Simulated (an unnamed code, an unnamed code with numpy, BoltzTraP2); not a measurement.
## N: hole mobility, total against temperature, fitted and tested on a withheld row

System: N, 4 N in the cell, space group P4_2/mnm. Cell as run: a = 3.715, b = 3.715, c = 4.960 Å, angles 90.0, 90.0, 90.0°, 4 atoms. From the study “What limits the mobility in N”.

Method: DFT LDA, scalar-relativistic, plane waves, PAW (unnamed code). Settings shared by all rows: cutoff 420 eV. The crystal has no polar mode, so only acoustic and impurity scattering are counted; intervalley and optical deformation scattering would lower the mobility. These are closed-form models on parabolic, isotropic bands, good for trends. They leave out intervalley, optical deformation and piezoelectric scattering, so where polar coupling is weak the mobilities can be several times too high, for holes up to ten times. Semilocal functionals usually give gaps that are too small, and light masses that are too light along with them.

Models at n = N_ionised = 1e16 cm^-3; no intervalley or optical deformation scattering.

The table, with one value held back:

```csv
temperature (K),"hole mobility, total (cm²/Vs)"
100,21.70
150,16.50
200,12.50
300,7.77
400,5.32
500,3.91
700,?
```

**Question.** What hole mobility, total should the row at temperature = 700 K hold? Fit a suitable law to the other rows.

**Law.** Phonon-limited mobilities often follow a power of the temperature over a limited range, a straight line of ln μ against ln T. Only rows from 200 K up are used. In symbols, ln μ = c0 + c1 ln T, with hole mobility, total in cm²/Vs.

**Fit.** Least squares on 4 rows: the means are 5.80205 for ln T and 1.90275 for ln μ; the sums about the means are Sxx = 0.469506 and Sxy = -0.594586. So c1 = Sxy/Sxx = -1.2664 and c0 = 1.90275 − c1 × 5.80205 = 9.2505.

```csv
temperature (K),ln T,ln μ,computed,fit,computed − fit
200,5.2983,2.5257,12.50,12.689,-0.189
300,5.7038,2.0503,7.77,7.593,0.177
400,5.9915,1.6715,5.32,5.274,0.046
500,6.2146,1.3635,3.91,3.976,-0.066
```

The exponent is c1 = -1.27, so μ goes as T^-1.3 over this range.

**Prediction.** At temperature = 700 K, ln T = 6.5511, the fit gives ln μ = 0.9542, so the law predicts 2.597 cm²/Vs. The computed value is 2.42 cm²/Vs, 0.177 below the prediction. The row lies beyond the fitted rows, so this is an extrapolation.

So the prediction fails: the law follows the fitted rows but not this one.

Wall times in the study that this comes from, which may hold more runs than are used here (LDA, N, 4 atoms), all on 2 threads of Arm Neoverse V2, shared host:

| program | run | k-mesh | cutoff | dense mesh | runs | wall time |
| --- | --- | --- | --- | --- | --- | --- |
| unnamed code | SCF | 4×4×4 | 420 eV | – | 1 | 0.59 s |
| unnamed code | cell relaxation | 6×6×4 | 420 eV | – | 1 | 7.8 s |
| unnamed code | cell relaxation | 6×6×6 | 420 eV | – | 2 | 7.5 to 9.9 s each |
| unnamed code | SCF, dense-mesh levels and bands, from a saved state | 6×6×6 | 420 eV | 16×16×12 | 1 | 7.4 s |
| unnamed code | SCF and states at listed k-points, from a saved state | 6×6×6 | 420 eV | – | 1 | 3.2 s |
| BoltzTraP2 | BoltzTraP2 interpolation and integration | – | – | 16×16×12 | 1 | 4.2 s |
| unnamed code | relaxation of atoms and states at listed k-points | 6×6×4 | 420 eV | – | 6 | 1.1 to 8.8 s each |
| unnamed code | DFPT phonons | 6×6×6 | 420 eV | – | 1 | 27 s |

[Launcher and loader lines and one remark on files are left out of these logs.]

[Logs are printed without paths, hosts, clocks, repeated set-up lines and the standing remarks that a program may print on its own settings, such as how far it seeks lower states.]

[Hosts, paths, dates, database ids (printed as entryN), source tags and the programs' standing remarks are cut or masked in the printed files.]
